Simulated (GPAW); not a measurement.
# Collinear magnetic orders of MnGa4 with GPAW

A self-consistent run ends on one state, which hangs on the start. Several orders of MnGa4 are started in GPAW and their energies compared.

Program: GPAW 26.7.0. Level of theory: PBE; plane waves with GPAW's PAW setups, scalar-relativistic. Results are calculated unless marked as measured.

The experiments to compare with:

“Antiferromagnetic ground state in the MnGa4 intermetallic compound” (2018, arxiv:1802.03256) reports for MnGa4, cubic PtHg4 type, by neutron powder diffraction (annealed stoichiometric polycrystalline sample, 1.5 K): moment (ordered moment per Mn) 0.8 ± 0.03 μB.

This is a report of a sequence of runs, with most program output left out.

### 1. The structure

It takes space group Im-3m (No. 229, cubic). Conventional cell: a = 5.544 Å, b = 5.544 Å, c = 5.544 Å, α = 90.00°, β = 90.00°, γ = 90.00°. Nearest to Mn lie 8 Ga at 2.40 Å. Nearest to Ga lie 2 Mn at 2.40 Å. Farther neighbours are not listed.

The cell comes from a database of computed structures and need not be the stable phase.

### 2. Start 1: ferro +

Parallel moments need no larger cell; this start tests for a ferromagnetic state only.

File order1.py:

```python
import json
import numpy as np
from ase import Atoms
from ase.parallel import paropen, parprint
from gpaw import GPAW

atoms = Atoms(['Mn', 'Ga', 'Ga', 'Ga', 'Ga'],
    cell=[[-2.77186439, 2.77186439, 2.77186439],
         [2.77186439, -2.77186439, 2.77186439],
         [2.77186439, 2.77186439, -2.77186439]],
    scaled_positions=[[0.0, 0.0, 0.0],
         [0.0, 0.0, 0.5],
         [0.0, 0.5, 0.0],
         [0.5, 0.0, 0.0],
         [0.5, 0.5, 0.5]],
    pbc=True,
    magmoms=[3.5, 0.0, 0.0, 0.0, 0.0])
atoms.calc = GPAW(mode={'name': 'pw', 'ecut': 550},
    xc='PBE',
    kpts={'size': (8, 8, 8), 'gamma': True},
    occupations={'name': 'fermi-dirac', 'width': 0.05},
    convergence={'density': 1e-05, 'energy': 1e-05},
    maxiter=200,
    symmetry={'tolerance': 1e-4},
    txt='order1.txt')
e = atoms.get_potential_energy(force_consistent=True)
res = {'free_energy': e, 'energy_sigma0': atoms.get_potential_energy(), 'fermi_energy': atoms.calc.get_fermi_level()}
res['moments'] = atoms.get_magnetic_moments().tolist()
res['total'] = atoms.get_magnetic_moment()
parprint('site moments (muB):', np.round(res['moments'], 3))
parprint(f"total moment: {res['total']:.3f} muB")
parprint(f'free energy: {e:.6f} eV')
atoms.calc.write('order1.gpw')
with paropen('results.json', 'w') as f:
    json.dump(res, f)
```

Run with:

```console
$ OMP_NUM_THREADS=1 mpirun -n 4 gpaw python order1.py > order1.log
```

It took 33 s on 4 MPI ranks of Arm Neoverse V1, shared host; peak memory 0.84 GiB.

Spin moment in the augmentation sphere by atom:

| atom | spin moment in the augmentation sphere (μB) |
| --- | --- |
| Mn1 | 0.677 |
| Ga2 | -0.010 |
| Ga3 | -0.010 |
| Ga4 | -0.010 |
| Ga5 | -0.010 |

This step gave:

```
magnetization : 0.6652 μB
final state   : ferromagnetic
```

After 14 cycles the largest moment stands at 0.677 μB.

### 3. Order 2, typed as antiferro q=(1/2,1/2,1/2) +-

An opposed order shows whether the pairs that it reverses prefer unlike signs.

This order needs a doubled cell of 10 atoms. Its mesh is chosen so that both cells sample the same points.

File order2.py:

```python
import json
import numpy as np
from ase import Atoms
from ase.parallel import paropen, parprint
from gpaw import GPAW

atoms = Atoms(['Mn', 'Mn', 'Ga', 'Ga', 'Ga', 'Ga', 'Ga', 'Ga', 'Ga', 'Ga'],
    cell=[[-5.54372878, 5.54372878, 5.54372878],
         [0.0, 0.0, 5.54372878],
         [0.0, 5.54372878, 0.0]],
    scaled_positions=[[0.0, 0.0, 0.0],
         [0.5, 0.0, 0.0],
         [0.75, 0.0, 0.5],
         [0.25, 0.0, 0.5],
         [0.75, 0.5, 0.0],
         [0.25, 0.5, 0.0],
         [0.25, 0.0, 0.0],
         [0.75, 0.0, 0.0],
         [0.75, 0.5, 0.5],
         [0.25, 0.5, 0.5]],
    pbc=True,
    magmoms=[3.5, -3.5, 0.0, 0.0, 0.0, 0.0, 0.0, 0.0, 0.0, 0.0])
atoms.calc = GPAW(mode={'name': 'pw', 'ecut': 550},
    xc='PBE',
    kpts={'size': (4, 8, 8), 'gamma': True},
    occupations={'name': 'fermi-dirac', 'width': 0.05},
    convergence={'density': 1e-05, 'energy': 1e-05},
    maxiter=200,
    symmetry={'tolerance': 1e-4},
    txt='order2.txt')
e = atoms.get_potential_energy(force_consistent=True)
res = {'free_energy': e, 'energy_sigma0': atoms.get_potential_energy(), 'fermi_energy': atoms.calc.get_fermi_level()}
res['moments'] = atoms.get_magnetic_moments().tolist()
res['total'] = atoms.get_magnetic_moment()
parprint('site moments (muB):', np.round(res['moments'], 3))
parprint(f"total moment: {res['total']:.3f} muB")
parprint(f'free energy: {e:.6f} eV')
atoms.calc.write('order2.gpw')
with paropen('results.json', 'w') as f:
    json.dump(res, f)
```

Run with:

```console
$ OMP_NUM_THREADS=1 mpirun -n 4 gpaw python order2.py > order2.log
```

Elapsed: 7 min, on 4 MPI ranks; peak memory 2.5 GiB; 28 min of CPU time.

Spin moment in the augmentation sphere by atom:

| atom | spin moment in the augmentation sphere (μB) |
| --- | --- |
| Mn1 | 1.11 |
| Mn2 | -1.11 |
| Ga3 | 0.00 |
| Ga4 | 0.00 |
| Ga5 | 0.00 |
| Ga6 | 0.00 |
| Ga7 | 0.00 |
| Ga8 | 0.00 |
| Ga9 | 0.00 |
| Ga10 | 0.00 |

Numbers from this step:

* magnetization: 0 μB
* final state: antiferromagnetic

It lies 38.0 meV a seeded atom under the first start, and its largest moment is 1.11 μB against 0.677 μB.

### 4. Start 3: antiferro q=(0,0,1/2) +-

This order needs a doubled cell of 10 atoms. Its mesh is chosen so that both cells sample the same points.

File order3.py:

```python
import json
import numpy as np
from ase import Atoms
from ase.parallel import paropen, parprint
from gpaw import GPAW

atoms = Atoms(['Mn', 'Mn', 'Ga', 'Ga', 'Ga', 'Ga', 'Ga', 'Ga', 'Ga', 'Ga'],
    cell=[[-2.77186439, 2.77186439, 2.77186439],
         [2.77186439, -2.77186439, 2.77186439],
         [5.54372878, 5.54372878, -5.54372878]],
    scaled_positions=[[0.0, 0.0, 0.0],
         [0.0, 0.0, 0.5],
         [0.0, 0.0, 0.25],
         [0.0, 0.0, 0.75],
         [0.0, 0.5, 0.0],
         [0.0, 0.5, 0.5],
         [0.5, 0.0, 0.0],
         [0.5, 0.0, 0.5],
         [0.5, 0.5, 0.25],
         [0.5, 0.5, 0.75]],
    pbc=True,
    magmoms=[3.5, -3.5, 0.0, 0.0, 0.0, 0.0, 0.0, 0.0, 0.0, 0.0])
atoms.calc = GPAW(mode={'name': 'pw', 'ecut': 550},
    xc='PBE',
    kpts={'size': (8, 8, 4), 'gamma': True},
    occupations={'name': 'fermi-dirac', 'width': 0.05},
    convergence={'density': 1e-05, 'energy': 1e-05},
    maxiter=200,
    symmetry={'tolerance': 1e-4},
    txt='order3.txt')
e = atoms.get_potential_energy(force_consistent=True)
res = {'free_energy': e, 'energy_sigma0': atoms.get_potential_energy(), 'fermi_energy': atoms.calc.get_fermi_level()}
res['moments'] = atoms.get_magnetic_moments().tolist()
res['total'] = atoms.get_magnetic_moment()
parprint('site moments (muB):', np.round(res['moments'], 3))
parprint(f"total moment: {res['total']:.3f} muB")
parprint(f'free energy: {e:.6f} eV')
atoms.calc.write('order3.gpw')
with paropen('results.json', 'w') as f:
    json.dump(res, f)
```

Run with:

```console
$ OMP_NUM_THREADS=1 mpirun -n 4 gpaw python order3.py > order3.log
```

The job ended after 6.1 min (4 MPI ranks; peak memory 1.6 GiB; 24 min of CPU time).

Spin moment in the augmentation sphere by atom:

| atom | spin moment in the augmentation sphere (μB) |
| --- | --- |
| Mn1 | 0.419 |
| Mn2 | -0.419 |
| Ga3 | 0.000 |
| Ga4 | 0.000 |
| Ga5 | -0.011 |
| Ga6 | 0.011 |
| Ga7 | -0.011 |
| Ga8 | 0.011 |
| Ga9 | 0.000 |
| Ga10 | 0.000 |

Read from the output:

```yaml
magnetization: 0 μB
final_state: antiferromagnetic
```

It lies 29.0 meV a seeded atom over the first start, and its largest moment is 0.419 μB against 0.677 μB.

### 5. Run 4 (no spin polarisation)

This run holds no moments, which gives a state to set the others against.

File nospin.py:

```python
import json
import numpy as np
from ase import Atoms
from ase.parallel import paropen, parprint
from gpaw import GPAW

atoms = Atoms(['Mn', 'Ga', 'Ga', 'Ga', 'Ga'],
    cell=[[-2.77186439, 2.77186439, 2.77186439],
         [2.77186439, -2.77186439, 2.77186439],
         [2.77186439, 2.77186439, -2.77186439]],
    scaled_positions=[[0.0, 0.0, 0.0],
         [0.0, 0.0, 0.5],
         [0.0, 0.5, 0.0],
         [0.5, 0.0, 0.0],
         [0.5, 0.5, 0.5]],
    pbc=True)
atoms.calc = GPAW(mode={'name': 'pw', 'ecut': 550},
    xc='PBE',
    kpts={'size': (8, 8, 8), 'gamma': True},
    occupations={'name': 'fermi-dirac', 'width': 0.05},
    convergence={'density': 1e-05, 'energy': 1e-05},
    maxiter=200,
    symmetry={'tolerance': 1e-4},
    txt='nospin.txt')
e = atoms.get_potential_energy(force_consistent=True)
res = {'free_energy': e, 'energy_sigma0': atoms.get_potential_energy(), 'fermi_energy': atoms.calc.get_fermi_level()}
parprint(f'free energy: {e:.6f} eV')
atoms.calc.write('nospin.gpw')
with paropen('results.json', 'w') as f:
    json.dump(res, f)
```

Run with:

```console
$ OMP_NUM_THREADS=1 mpirun -n 4 gpaw python nospin.py > nospin.log
```

The job ended after 15 s (4 MPI ranks; peak memory 0.74 GiB; 59 s of CPU time).

Read from the output:

```
final state : non-magnetic (no spin polarisation)
```

It lies 31.4 meV a seeded atom over the first start.

### 6. Energies of the orders

These are free energies at a smearing of 0.05 eV, so its entropy term is in the differences. They are divided by the number of seeded atoms, so that cells of unlike size compare. Wavevectors q in the names are fractions of the reciprocal vectors of the first run's cell.

Orders:

| start | final state | typed order kept | energy over the lowest (meV a seeded atom) | largest site moment (μB) | net moment (μB a primitive cell) | mesh matched | CPU time (s) |
| --- | --- | --- | --- | --- | --- | --- | --- |
| ferro + | ferromagnetic | yes | 37.97 | 0.6772 | 0.6652 | yes | 130.8 |
| antiferro q=(1/2,1/2,1/2) +- | antiferromagnetic | yes | 0 | 1.11 | 0 | yes | 1684 |
| antiferro q=(0,0,1/2) +- | antiferromagnetic | yes | 66.99 | 0.4191 | 0 | yes | 1462 |
| no spin polarisation | non-magnetic | - | 69.34 | 0 | 0 | yes | 59.19 |

### 7. Summary of results

```yaml
lowest_state_found: antiferromagnetic (typed antiferro q=(1/2,1/2,1/2) +-)
largest_site_moment: 1.11 μB
next_state: ferromagnetic, 38.0 meV a seeded atom higher
energy_gained_by_spin_polarisation: 69.3 meV a seeded atom
```

The lowest state found is antiferromagnetic, reached from the start antiferro q=(1/2,1/2,1/2) +-, with moments up to 1.11 μB. The next state costs 38 meV a seeded atom. This is the lowest of 4 finished starts, no proof of the ground state. Computed site moments are spin alone, inside the augmentation sphere; measured ones also hold the orbital part and what lies outside the sphere, and fluctuations can lower them.

Computed beside measured:

| quantity | measured | PBE |
| --- | --- | --- |
| moment (Mn) (μB) | 0.8 | 1.11 (+38.7 %) |

Measured values from arxiv:1802.03256 (2018).

Verdict: The moment is off by +38.7 %. No cell relaxation is part of this session.

[Logs and program files are shortened in this print: banners, set-up blocks, solver, clock and traceback lines can be left out without a mark of their own.]

[Logs are printed without paths, hosts, clocks, repeated set-up lines and the standing remarks that a program may print on its own settings, such as how far it seeks lower states.]

[Hosts, paths, dates, database ids (printed as entryN), source tags and the programs' standing remarks are cut or masked in the printed files.]

[Where a cell is said to come from a database of computed structures, the database is the Materials Project.]
